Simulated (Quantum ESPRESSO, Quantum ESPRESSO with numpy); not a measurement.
# GaSb: pressure against V/V0, fitted and tested on a withheld row

The database entry behind the starting cell differs from later determinations by our own check (about 0.4 % long), so it need not match the best structure at ambient conditions.

System: GaSb, 1 Ga and 1 Sb in the cell, space group F-43m. Cell as run: a = 4.310, b = 4.310, c = 4.310 Å, angles 60.0, 60.0, 60.0°, 2 atoms. From the study “GaSb: band edges against volume”.

Method: DFT PBEsol, scalar-relativistic, plane waves, GBRV ultrasoft pseudopotentials (Quantum ESPRESSO 7.5). Settings shared by all rows: cutoff 45 Ry, 8×8×8 k-mesh. Semilocal functionals usually give gaps that are too small, and light masses that are too light along with them. Spin–orbit coupling is left out, which can shift and split bands of the heavier elements.

Symmetry fixes shape and sites; hole masses are thermal values and scatter by a few per cent.

Computed values, one withheld:

| V/V0 | pressure (GPa) |
| --- | --- |
| 0.88 | 9.26 |
| 0.91 | 6.31 |
| 0.94 | 3.81 |
| 0.96 | 2.39 |
| 0.98 | 1.10 |
| 1 | -0.02 |
| 1.02 | -0.97 |
| 1.04 | ? |
| 1.06 | -2.68 |

Q: Fit the rows given and predict the pressure at V/V0 = 1.04.

**Law.** The bulk modulus is B = −dP/d ln V, and it changes with volume, so the pressure is fitted as a parabola in u = ln(V/0.98). In symbols, P = c0 + c1 u + c2 u², with pressure in GPa.

**Fit.** Least squares on 8 rows gives c0 = 1.1061, c1 = -59.4572 and c2 = 149.155.

| V/V0 | u | computed | fit | computed − fit |
| --- | --- | --- | --- | --- |
| 0.88 | -0.10763 | 9.26 | 9.233 | 0.027 |
| 0.91 | -0.074108 | 6.31 | 6.332 | -0.022 |
| 0.94 | -0.041673 | 3.81 | 3.843 | -0.033 |
| 0.96 | -0.020619 | 2.39 | 2.395 | -0.005 |
| 0.98 | 0 | 1.10 | 1.106 | -0.006 |
| 1 | 0.020203 | -0.02 | -0.034 | 0.014 |
| 1.02 | 0.040005 | -0.97 | -1.034 | 0.064 |
| 1.06 | 0.078472 | -2.68 | -2.641 | -0.039 |

At V = 0.98, where u = 0, the slope gives B = −dP/d ln V = 59.5 GPa. The fit crosses zero pressure at u = 0.0196, V = 0.9994.

**Prediction.** At V/V0 = 1.04, u = 0.059423, so the law predicts -1.900 GPa. The computed value is -1.87 GPa, 0.030 above the prediction (1.6 % of it). The row lies between fitted rows, so this is an interpolation. The miss is about equal to the rms residual of the fit, 0.032.

Measured cost of this study's runs, whether or not they are used above (Quantum ESPRESSO's pw.x, PBEsol, GaSb, 2 atoms, cutoff 45 Ry), all on 4 MPI ranks of Arm Neoverse V1, shared host:

| run | k-mesh | dense mesh | runs | wall time |
| --- | --- | --- | --- | --- |
| SCF | 6×6×6 | – | 1 | 6.4 s |
| cell relaxation | 8×8×8 | – | 1 | 45 s |
| SCF | 8×8×8 | – | 10 | 11 to 12 s each |
| states at fixed density | 14×14×14 | 14×14×14 | 9 | 13 s each |
| bands at fixed density | – | – | 23 | 3.6 to 27 s each |

Each time is that of one step. Some steps read the files of earlier runs, which need not all be listed here.

[Hosts, paths, dates, database ids (printed as entryN), source tags and the programs' standing remarks are cut or masked in the printed files.]
